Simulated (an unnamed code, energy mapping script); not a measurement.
# Spin model of EuNiGe3 from collinear orders, part 2 of 2

Aim: the exchange couplings of EuNiGe3 from the energies of a few collinear orders, and the ordering temperature that they give.

PBEsol with U = 6 eV on Eu f, ortho-atomic projectors; plane waves, U on orthogonalised atomic orbitals unless named otherwise, collinear spin, no spin–orbit coupling.

So far. Step 4 (Order 3: parallel, cell B of 10 atoms): The run ends ferromagnetic. For each magnetic atom its energy differs from the parallel run of the first cell by 1.15 meV, an error that one common reference would have brought in. Step 5 (Order 4: compensated +−, cell B of 10 atoms): The run ends antiferromagnetic, 1.55 meV a magnetic atom below the parallel order of its cell (energies taken at zero occupation width, not the printed F).

### Step 6. Parallel start in cell C (10 atoms)

A new cell needs its own zero of energy.

This run holds the same structure in another cell (a 4.332 → 5.784 Å, b 4.332 → 5.784 Å, c 9.813 → 6.126 Å, γ 90.0 → 116.1°).

The input, input.yaml:

```yaml
crystal:
  lattice:
    - [2.16576158, -2.16576158, -4.90647987]
    - [2.16576158, -2.16576158, 4.90647987]
    - [-4.33152316, -4.33152316, 0.0]
  atoms:
    - { symbol: Eu, position: [0.49836701, 0.50163299, 0.5], spin: 7.0 }
    - { symbol: Eu, position: [0.99836701, 0.00163299, 0.0], spin: 7.0 }
    - { symbol: Ni, position: [0.15406232, 0.84593768, 0.5] }
    - { symbol: Ni, position: [0.65406232, 0.34593768, 0.0] }
    - { symbol: Ge, position: [0.50262709, 0.99737291, 0.25] }
    - { symbol: Ge, position: [0.00262709, 0.49737291, 0.75] }
    - { symbol: Ge, position: [0.00262709, 0.49737291, 0.25] }
    - { symbol: Ge, position: [0.50262709, 0.99737291, 0.75] }
    - { symbol: Ge, position: [0.91681549, 0.08318451, 0.5] }
    - { symbol: Ge, position: [0.41681549, 0.58318451, 0.0] }
magnetization:
  spin_polarized: true
kpoints:
  mp_grid: { grid: [9, 9, 7] }
hamiltonian:
  xc: pbesol
  hubbard:
    sites:
      - { species: Eu, l: f, u_eff: 6.0 }
      - { site: 0, l: f, u_eff: 6.0, starting_ns: [{ spin: up, occupation_matrix: eu1_major }, { spin: down, occupation_matrix: eu1_minor }] }
      - { site: 1, l: f, u_eff: 6.0, starting_ns: [{ spin: up, occupation_matrix: eu1_major }, { spin: down, occupation_matrix: eu1_minor }] }
    projectors: ortho-atomic
    occupation_matrices:
      eu1_major:
        matrix:
          - [0.991, 0.0, 0.0, 0.0, 0.0, 0.0, 0.0]
          - [0.0, 0.988, 0.0, 0.0, 0.0, -0.004, 0.0]
          - [0.0, 0.0, 0.988, 0.0, 0.0, 0.0, 0.004]
          - [0.0, 0.0, 0.0, 0.99, 0.0, 0.0, 0.0]
          - [0.0, 0.0, 0.0, 0.0, 0.986, 0.0, 0.0]
          - [0.0, -0.004, 0.0, 0.0, 0.0, 0.988, 0.0]
          - [0.0, 0.0, 0.004, 0.0, 0.0, 0.0, 0.988]
      eu1_minor:
        matrix:
          - [0.002, 0.0, 0.0, 0.0, 0.0, 0.0, 0.0]
          - [0.0, 0.002, 0.0, 0.0, 0.0, 0.0, 0.0]
          - [0.0, 0.0, 0.002, 0.0, 0.0, 0.0, 0.0]
          - [0.0, 0.0, 0.0, 0.003, 0.0, 0.0, 0.0]
          - [0.0, 0.0, 0.0, 0.0, 0.002, 0.0, 0.0]
          - [0.0, 0.0, 0.0, 0.0, 0.0, 0.002, 0.0]
          - [0.0, 0.0, 0.0, 0.0, 0.0, 0.0, 0.002]
scf:
  occupations: { method: fermi_dirac, width: 0.1 }
output:
  eigenvalues: true
```

The run is started by

```bash
dft run input.yaml --threads 8 --pin off --max-ram 61440MiB --backend cuda --events-out ev --progress --plain --runs-dir out --max-vram 78GiB
```

Numbers of over 12 decimals in the logs are rounded to 6 here.

The log of the run:

```text
[...]
Crystal: 10 atoms, lattice volume = 184.112 Å³
Basis set: ecut = 420 eV, 3591 PW (Γ)
Bands: 101, of which v1, the nominal top of the filled ones, is band 77 counted from 1 (76 counted from 0)
Symmetry: 8 space group operations
[...]
k-points: 100 of 567 (time reversal used)
[...]
Starting moments: Σ|m| = 14 μB on 2 of 10 sites
[...]
SCF iter  14: F=—  HF=-54464.925120 eV  |F-HF|=—  |Δ(HF+E_count)|=   6.50e-3  Δρ=8.47e-4 (↑8.47e-4 ↓7.71e-4)  dr2=3.35e-3  dr2_m=4.98e-5  M=13.906 μB ∫|m|=14.309 μB  β_m=0.44  ethr=1.22e-8  ⟨swp⟩=3.3  Hψ=48337  notcnv=0  defer=1860
[...]
SCF 1 converged in 19 iterations: F = -54464.924809 eV  dr2 = 1.19e-8
[...]
SCF converged after 19 iterations
[...]
electrons in the specified blocks: 13.8680 specified, 13.8651 found
[...]
--- Band table (eV; the first three rows and the last of 200) ---
[...]
Occupation matrices written to <dir>
```

Run time: 7.9 s. Hardware: 1 × NVIDIA GB200 with 8 threads of Arm Neoverse V2, shared host; peak memory 1.8 GiB.

The run ends ferromagnetic. For each magnetic atom its energy differs from the parallel run of the first cell by 0.70 meV, an error that one common reference would have brought in.

### Step 7. Run 6 (compensated +−; cell C, 10 atoms)

This order reverses 4 of the 4 neighbours at 4.33 Å, 4 of the 8 neighbours at 5.78 Å and 0 of the 4 neighbours at 6.13 Å, counted for an average magnetic atom.

input.yaml: that of step 6 with these lines changed.

```diff
@@ -7,3 +7,3 @@
     - { symbol: Eu, position: [0.49836701, 0.50163299, 0.5], spin: 7.0 }
-    - { symbol: Eu, position: [0.99836701, 0.00163299, 0.0], spin: 7.0 }
+    - { symbol: Eu, position: [0.99836701, 0.00163299, 0.0], spin: -7.0 }
     - { symbol: Ni, position: [0.15406232, 0.84593768, 0.5] }
@@ -26,3 +26,3 @@
       - { site: 0, l: f, u_eff: 6.0, starting_ns: [{ spin: up, occupation_matrix: eu1_major }, { spin: down, occupation_matrix: eu1_minor }] }
-      - { site: 1, l: f, u_eff: 6.0, starting_ns: [{ spin: up, occupation_matrix: eu1_major }, { spin: down, occupation_matrix: eu1_minor }] }
+      - { site: 1, l: f, u_eff: 6.0, starting_ns: [{ spin: up, occupation_matrix: eu1_minor }, { spin: down, occupation_matrix: eu1_major }] }
     projectors: ortho-atomic
```

The log of the run:

```text
[...]
Crystal: 10 atoms, lattice volume = 184.112 Å³
Basis set: ecut = 420 eV, 3591 PW (Γ)
Bands: 101, of which v1, the nominal top of the filled ones, is band 77 counted from 1 (76 counted from 0)
Symmetry: 4 space group operations
[...]
k-points: 100 of 567 (time reversal used)
[...]
Starting moments: Σ|m| = 14 μB on 2 of 10 sites
[...]
SCF iter   8: F=—  HF=-54464.682243 eV  |F-HF|=—  |Δ(HF+E_count)|=   2.50e-1  Δρ=3.73e-3 (↑3.71e-3 ↓3.73e-3)  dr2=5.68e-2  dr2_m=3.31e-3  M=0.000 μB ∫|m|=14.254 μB  β_m=0.46  ethr=6.94e-5  ⟨swp⟩=2.0  Hψ=35197  notcnv=0  defer=2390
[...]
SCF 1 converged in 20 iterations: F = -54464.922598 eV  dr2 = 1.05e-8
[...]
SCF converged after 20 iterations
[...]
electrons in the specified blocks: 13.8680 specified, 13.8659 found
[...]
--- Band table (eV; the first three rows and the last of 200) ---
[...]
Occupation matrices written to <dir>
```

Run time: 7.9 s. Hardware: 1 × NVIDIA GB200 with 8 threads; peak memory 1.8 GiB; 41 s of CPU time.

The run ends antiferromagnetic, 1.16 meV a magnetic atom above the parallel order of its cell (energies taken at zero occupation width, not the printed F).

### Step 8. Run 7 (parallel; cell D, 15 atoms)

The parallel order again, as the reference for this cell.

The input, input.yaml:

```yaml
crystal:
  lattice:
    - [4.33152316, 0.0, 0.0]
    - [2.16576158, -2.16576158, -4.90647987]
    - [2.16576158, 10.8288079, -4.90647987]
  atoms:
    - { symbol: Eu, position: [0.00163299, 0.99727835, 0.99945567], spin: 7.0 }
    - { symbol: Eu, position: [0.00163299, 0.663945017, 0.332789003], spin: 7.0 }
    - { symbol: Eu, position: [0.00163299, 0.330611683, 0.666122337], spin: 7.0 }
    - { symbol: Ni, position: [0.34593768, 0.4234372, 0.88468744] }
    - { symbol: Ni, position: [0.34593768, 0.090103867, 0.218020773] }
    - { symbol: Ni, position: [0.34593768, 0.756770533, 0.551354107] }
    - { symbol: Ge, position: [0.74737291, 0.587711817, 0.917542363] }
    - { symbol: Ge, position: [0.74737291, 0.254378483, 0.250875697] }
    - { symbol: Ge, position: [0.74737291, 0.92104515, 0.58420903] }
    - { symbol: Ge, position: [0.24737291, 0.42104515, 0.08420903] }
    - { symbol: Ge, position: [0.24737291, 0.087711817, 0.417542363] }
    - { symbol: Ge, position: [0.24737291, 0.754378483, 0.750875697] }
    - { symbol: Ge, position: [0.58318451, 0.028025817, 0.805605163] }
    - { symbol: Ge, position: [0.58318451, 0.694692483, 0.138938497] }
    - { symbol: Ge, position: [0.58318451, 0.36135915, 0.47227183] }
magnetization:
  spin_polarized: true
kpoints:
  mp_grid: { grid: [11, 11, 11] }
hamiltonian:
  xc: pbesol
  hubbard:
    sites:
      - { species: Eu, l: f, u_eff: 6.0 }
      - { site: 0, l: f, u_eff: 6.0, starting_ns: [{ spin: up, occupation_matrix: eu1_major }, { spin: down, occupation_matrix: eu1_minor }] }
      - { site: 1, l: f, u_eff: 6.0, starting_ns: [{ spin: up, occupation_matrix: eu1_major }, { spin: down, occupation_matrix: eu1_minor }] }
      - { site: 2, l: f, u_eff: 6.0, starting_ns: [{ spin: up, occupation_matrix: eu1_major }, { spin: down, occupation_matrix: eu1_minor }] }
    projectors: ortho-atomic
    occupation_matrices:
      eu1_major:
        matrix:
          - [0.991, 0.0, 0.0, 0.0, 0.0, 0.0, 0.0]
          - [0.0, 0.988, 0.0, 0.0, 0.0, -0.004, 0.0]
          - [0.0, 0.0, 0.988, 0.0, 0.0, 0.0, 0.004]
          - [0.0, 0.0, 0.0, 0.99, 0.0, 0.0, 0.0]
          - [0.0, 0.0, 0.0, 0.0, 0.986, 0.0, 0.0]
          - [0.0, -0.004, 0.0, 0.0, 0.0, 0.988, 0.0]
          - [0.0, 0.0, 0.004, 0.0, 0.0, 0.0, 0.988]
      eu1_minor:
        matrix:
          - [0.002, 0.0, 0.0, 0.0, 0.0, 0.0, 0.0]
          - [0.0, 0.002, 0.0, 0.0, 0.0, 0.0, 0.0]
          - [0.0, 0.0, 0.002, 0.0, 0.0, 0.0, 0.0]
          - [0.0, 0.0, 0.0, 0.003, 0.0, 0.0, 0.0]
          - [0.0, 0.0, 0.0, 0.0, 0.002, 0.0, 0.0]
          - [0.0, 0.0, 0.0, 0.0, 0.0, 0.002, 0.0]
          - [0.0, 0.0, 0.0, 0.0, 0.0, 0.0, 0.002]
scf:
  occupations: { method: fermi_dirac, width: 0.1 }
output:
  eigenvalues: true
```

The log of the run:

```text
[...]
Crystal: 15 atoms, lattice volume = 276.167 Å³
Basis set: ecut = 420 eV, 5347 PW (Γ)
Bands: 152, of which v1, the nominal top of the filled ones, is band 116 counted from 1 (115 counted from 0)
Symmetry: 6 space group operations
[...]
k-points: 366 of 1331 (time reversal used)
[...]
Starting moments: Σ|m| = 21 μB on 3 of 15 sites
[...]
SCF iter  14: F=—  HF=-81697.390450 eV  |F-HF|=—  |Δ(HF+E_count)|=   9.75e-3  Δρ=8.36e-4 (↑8.36e-4 ↓7.54e-4)  dr2=4.83e-3  dr2_m=7.73e-5  M=20.861 μB ∫|m|=21.466 μB  β_m=0.45  ethr=1.23e-8  ⟨swp⟩=3.3  Hψ=262971  notcnv=0  defer=12313
[...]
SCF 1 converged in 19 iterations: F = -81697.389997 eV  dr2 = 1.77e-8
[...]
SCF converged after 19 iterations
[...]
Occupation matrices written to <dir>
```

The job ended after 42 s (1 × NVIDIA GB200 with 8 threads; peak memory 7 GiB; 4.2 min of CPU time).

The run ends ferromagnetic. For each magnetic atom its energy differs from the parallel run of the first cell by -0.03 meV, an error that one common reference would have brought in.

### Step 9. Order 8: uncompensated ++−, cell D of 15 atoms

This order reverses 1.33 of the 4 neighbours at 4.33 Å, 2.67 of the 8 neighbours at 5.78 Å and 2.67 of the 4 neighbours at 6.13 Å, counted for an average magnetic atom.

input.yaml: that of step 8 with these lines changed.

```diff
@@ -8,3 +8,3 @@
     - { symbol: Eu, position: [0.00163299, 0.663945017, 0.332789003], spin: 7.0 }
-    - { symbol: Eu, position: [0.00163299, 0.330611683, 0.666122337], spin: 7.0 }
+    - { symbol: Eu, position: [0.00163299, 0.330611683, 0.666122337], spin: -7.0 }
     - { symbol: Ni, position: [0.34593768, 0.4234372, 0.88468744] }
@@ -32,3 +32,3 @@
       - { site: 1, l: f, u_eff: 6.0, starting_ns: [{ spin: up, occupation_matrix: eu1_major }, { spin: down, occupation_matrix: eu1_minor }] }
-      - { site: 2, l: f, u_eff: 6.0, starting_ns: [{ spin: up, occupation_matrix: eu1_major }, { spin: down, occupation_matrix: eu1_minor }] }
+      - { site: 2, l: f, u_eff: 6.0, starting_ns: [{ spin: up, occupation_matrix: eu1_minor }, { spin: down, occupation_matrix: eu1_major }] }
     projectors: ortho-atomic
```

The log of the run:

```text
[...]
Crystal: 15 atoms, lattice volume = 276.167 Å³
Basis set: ecut = 420 eV, 5347 PW (Γ)
Bands: 152, of which v1, the nominal top of the filled ones, is band 116 counted from 1 (115 counted from 0)
Symmetry: 2 space group operations
[...]
k-points: 366 of 1331 (time reversal used)
[...]
Starting moments: Σ|m| = 21 μB on 3 of 15 sites
[...]
SCF iter  15: F=—  HF=-81697.393791 eV  |F-HF|=—  |Δ(HF+E_count)|=   7.07e-3  Δρ=1.56e-3 (↑1.56e-3 ↓1.53e-3)  dr2=1.94e-2  dr2_m=1.95e-5  M=6.954 μB ∫|m|=21.435 μB  β_m=0.64  ethr=1.24e-8  ⟨swp⟩=3.6  Hψ=272127  notcnv=0  defer=15426
[...]
SCF 1 converged in 22 iterations: F = -81697.392176 eV  dr2 = 8.17e-9
[...]
SCF converged after 22 iterations
[...]
Occupation matrices written to <dir>
```

It took 53 s on 1 × NVIDIA GB200 with 8 threads; peak memory 7 GiB.

The run ends ferrimagnetic, 0.78 meV a magnetic atom below the parallel order of its cell (energies taken at zero occupation width, not the printed F).

### Step 10. Parallel start in cell E (15 atoms)

A new cell needs its own zero of energy.

This run holds the same structure in another cell (a 4.332 → 5.784 Å, c 12.084 → 9.686 Å, α 85.6 → 99.6°, β 79.7 → 99.6°, γ 68.0 → 116.1°).

The input, input.yaml:

```yaml
crystal:
  lattice:
    - [2.16576158, -2.16576158, -4.90647987]
    - [2.16576158, -2.16576158, 4.90647987]
    - [-8.66304632, -4.33152316, 0.0]
  atoms:
    - { symbol: Eu, position: [0.331700343, 0.334966323, 0.666666667], spin: 7.0 }
    - { symbol: Eu, position: [0.665033677, 0.668299657, 0.333333333], spin: 7.0 }
    - { symbol: Eu, position: [0.99836701, 0.00163299, 0.0], spin: 7.0 }
    - { symbol: Ni, position: [0.987395653, 0.679271013, 0.666666667] }
    - { symbol: Ni, position: [0.320728987, 0.012604347, 0.333333333] }
    - { symbol: Ni, position: [0.65406232, 0.34593768, 0.0] }
    - { symbol: Ge, position: [0.25262709, 0.74737291, 0.5] }
    - { symbol: Ge, position: [0.585960423, 0.080706243, 0.166666667] }
    - { symbol: Ge, position: [0.919293757, 0.414039577, 0.833333333] }
    - { symbol: Ge, position: [0.75262709, 0.24737291, 0.5] }
    - { symbol: Ge, position: [0.085960423, 0.580706243, 0.166666667] }
    - { symbol: Ge, position: [0.419293757, 0.914039577, 0.833333333] }
    - { symbol: Ge, position: [0.750148823, 0.916517843, 0.666666667] }
    - { symbol: Ge, position: [0.083482157, 0.249851177, 0.333333333] }
    - { symbol: Ge, position: [0.41681549, 0.58318451, 0.0] }
magnetization:
  spin_polarized: true
kpoints:
  mp_grid: { grid: [9, 9, 9] }
hamiltonian:
  xc: pbesol
  hubbard:
    sites:
      - { species: Eu, l: f, u_eff: 6.0 }
      - { site: 0, l: f, u_eff: 6.0, starting_ns: [{ spin: up, occupation_matrix: eu1_major }, { spin: down, occupation_matrix: eu1_minor }] }
      - { site: 1, l: f, u_eff: 6.0, starting_ns: [{ spin: up, occupation_matrix: eu1_major }, { spin: down, occupation_matrix: eu1_minor }] }
      - { site: 2, l: f, u_eff: 6.0, starting_ns: [{ spin: up, occupation_matrix: eu1_major }, { spin: down, occupation_matrix: eu1_minor }] }
    projectors: ortho-atomic
    occupation_matrices:
      eu1_major:
        matrix:
          - [0.991, 0.0, 0.0, 0.0, 0.0, 0.0, 0.0]
          - [0.0, 0.988, 0.0, 0.0, 0.0, -0.004, 0.0]
          - [0.0, 0.0, 0.988, 0.0, 0.0, 0.0, 0.004]
          - [0.0, 0.0, 0.0, 0.99, 0.0, 0.0, 0.0]
          - [0.0, 0.0, 0.0, 0.0, 0.986, 0.0, 0.0]
          - [0.0, -0.004, 0.0, 0.0, 0.0, 0.988, 0.0]
          - [0.0, 0.0, 0.004, 0.0, 0.0, 0.0, 0.988]
      eu1_minor:
        matrix:
          - [0.002, 0.0, 0.0, 0.0, 0.0, 0.0, 0.0]
          - [0.0, 0.002, 0.0, 0.0, 0.0, 0.0, 0.0]
          - [0.0, 0.0, 0.002, 0.0, 0.0, 0.0, 0.0]
          - [0.0, 0.0, 0.0, 0.003, 0.0, 0.0, 0.0]
          - [0.0, 0.0, 0.0, 0.0, 0.002, 0.0, 0.0]
          - [0.0, 0.0, 0.0, 0.0, 0.0, 0.002, 0.0]
          - [0.0, 0.0, 0.0, 0.0, 0.0, 0.0, 0.002]
scf:
  occupations: { method: fermi_dirac, width: 0.1 }
output:
  eigenvalues: true
```

The log of the run:

```text
[...]
Crystal: 15 atoms, lattice volume = 276.167 Å³
Basis set: ecut = 420 eV, 5401 PW (Γ)
Bands: 152, of which v1, the nominal top of the filled ones, is band 116 counted from 1 (115 counted from 0)
Symmetry: 12 space group operations
[...]
k-points: 125 of 729 (time reversal used)
[...]
Starting moments: Σ|m| = 21 μB on 3 of 15 sites
[...]
SCF iter  14: F=—  HF=-81697.392854 eV  |F-HF|=—  |Δ(HF+E_count)|=   9.67e-3  Δρ=7.74e-4 (↑7.74e-4 ↓6.97e-4)  dr2=4.11e-3  dr2_m=7.32e-5  M=20.865 μB ∫|m|=21.464 μB  β_m=0.45  ethr=1.21e-8  ⟨swp⟩=3.2  Hψ=89734  notcnv=0  defer=4190
[...]
SCF 1 converged in 19 iterations: F = -81697.392467 eV  dr2 = 1.69e-8
[...]
SCF converged after 19 iterations
[...]
Occupation matrices written to <dir>
```

Elapsed: 16 s, on 1 × NVIDIA GB200 with 8 threads; peak memory 3.1 GiB; 92 s of CPU time.

The run ends ferromagnetic. For each magnetic atom its energy differs from the parallel run of the first cell by -1.65 meV, an error that one common reference would have brought in.

### Step 11. Order 10: uncompensated ++−, cell E of 15 atoms

This order reverses 2.67 of the 4 neighbours at 4.33 Å, 2.67 of the 8 neighbours at 5.78 Å and 1.33 of the 4 neighbours at 6.13 Å, counted for an average magnetic atom.

input.yaml: that of step 10 with these lines changed.

```diff
@@ -8,3 +8,3 @@
     - { symbol: Eu, position: [0.665033677, 0.668299657, 0.333333333], spin: 7.0 }
-    - { symbol: Eu, position: [0.99836701, 0.00163299, 0.0], spin: 7.0 }
+    - { symbol: Eu, position: [0.99836701, 0.00163299, 0.0], spin: -7.0 }
     - { symbol: Ni, position: [0.987395653, 0.679271013, 0.666666667] }
@@ -32,3 +32,3 @@
       - { site: 1, l: f, u_eff: 6.0, starting_ns: [{ spin: up, occupation_matrix: eu1_major }, { spin: down, occupation_matrix: eu1_minor }] }
-      - { site: 2, l: f, u_eff: 6.0, starting_ns: [{ spin: up, occupation_matrix: eu1_major }, { spin: down, occupation_matrix: eu1_minor }] }
+      - { site: 2, l: f, u_eff: 6.0, starting_ns: [{ spin: up, occupation_matrix: eu1_minor }, { spin: down, occupation_matrix: eu1_major }] }
     projectors: ortho-atomic
```

The log of the run:

```text
[...]
Crystal: 15 atoms, lattice volume = 276.167 Å³
Basis set: ecut = 420 eV, 5401 PW (Γ)
Bands: 152, of which v1, the nominal top of the filled ones, is band 116 counted from 1 (115 counted from 0)
Symmetry: 4 space group operations
[...]
k-points: 125 of 729 (time reversal used)
[...]
Starting moments: Σ|m| = 21 μB on 3 of 15 sites
[...]
SCF iter  15: F=—  HF=-81697.392963 eV  |F-HF|=—  |Δ(HF+E_count)|=   5.42e-3  Δρ=1.63e-3 (↑1.63e-3 ↓1.60e-3)  dr2=2.11e-2  dr2_m=1.53e-5  M=6.955 μB ∫|m|=21.421 μB  β_m=0.63  ethr=1.40e-8  ⟨swp⟩=3.5  Hψ=92088  notcnv=0  defer=5256
[...]
SCF 1 converged in 21 iterations: F = -81697.391223 eV  dr2 = 1.36e-8
[...]
SCF converged after 21 iterations
[...]
Occupation matrices written to <dir>
```

The job ended after 17 s (1 × NVIDIA GB200 with 8 threads; peak memory 3.1 GiB; 96 s of CPU time).

The run ends ferrimagnetic, 0.46 meV a magnetic atom above the parallel order of its cell (energies taken at zero occupation width, not the printed F).

### Step 12. The fit

Each energy difference is a sum of couplings weighted by the pairs that the order reverses. A few near shells are fitted to the differences by least squares. Energies are those extrapolated to zero occupation width, not the free energies F.

The orders that converged (zero: parallel moments in the same cell):

```tsv
order	atoms	energy (meV a magnetic atom)	moments (μB)	moments kept as typed	opposed neighbours at 4.33, 5.78, 6.13 Å
parallel in cell A	10	0.00	6.88	yes	0, 0, 0
compensated +− in cell A	10	-0.34	6.89	yes	2, 4, 4
parallel in cell B	10	0.00	6.88	yes	0, 0, 0
compensated +− in cell B	10	-1.55	6.89	yes	0, 8, 0
parallel in cell C	10	0.00	6.88	yes	0, 0, 0
compensated +− in cell C	10	1.16	6.88	yes	4, 4, 0
parallel in cell D	15	0.00	6.88	yes	0, 0, 0
uncompensated ++− in cell D	15	-0.78	6.88	yes	1.33, 2.67, 2.67
parallel in cell E	15	0.00	6.88	yes	0, 0, 0
uncompensated ++− in cell E	15	0.46	6.88	yes	2.67, 2.67, 1.33
```

The Heisenberg fit (each pair counts twice, positive J is ferromagnetic):

```tsv
pair	distance (Å)	neighbours	J (meV)
Eu–Eu	4.33	4	0.239
Eu–Eu	5.78	8	-0.0969
Eu–Eu	6.13	4	-0.0977
```

Adding the shell at 8.42 Å gives 0.25, -0.045, -0.090 and -0.026 meV.

Limits of this fit: it misses the energies by up to 0.38 meV, so no temperature is drawn; the parallel runs differ by 2.8 meV between cells, so mesh or basis is not converged.

### Step 13. Summary of results

```yaml
lowest_order_tried: compensated +− in cell B
largest_fitted_value_eu_eu_at_4p33_a: 0.239 meV
```

In words: Of the orders tried, EuNiGe3 prefers the order “compensated +− in cell B” under PBEsol+U (6 eV), with 0 of 4 neighbours at 4.33 Å, 8 of 8 neighbours at 5.78 Å and 0 of 4 neighbours at 6.13 Å opposed. The largest fitted coupling is the Eu–Eu pair at 4.33 Å, ferromagnetic at 0.24 meV. The orders also reverse pairs at 8.42 and 8.66 Å, which are not fitted, so the fitted values hold their part too. With 5 differences for 3 couplings the fit misses by 0.38 meV at most, which is not small: farther shells, terms beyond the Heisenberg form or the mesh can cause that. In the fitted orders moments change by up to 0.11 % against the parallel run of the same cell, so their size stays put. Every order is gapless on its mesh at this level. In a metal exchange reaches farther, and a short model of fixed moments is less apt. The fit is in doubt: the parallel runs differ by 2.8 meV between cells, so mesh or basis is not converged. The couplings are then rough, the small ones most of all.

[Logs and program files are shortened in this print: banners, set-up blocks, solver, clock and traceback lines can be left out without a mark of their own.]

[Logs are printed without paths, hosts, clocks, repeated set-up lines and the standing remarks that a program may print on its own settings, such as how far it seeks lower states.]

[Hosts, paths, dates, database ids (printed as entryN), source tags and the programs' standing remarks are cut or masked in the printed files.]

[Where a cell is said to come from a database of computed structures, the database is the Materials Project.]
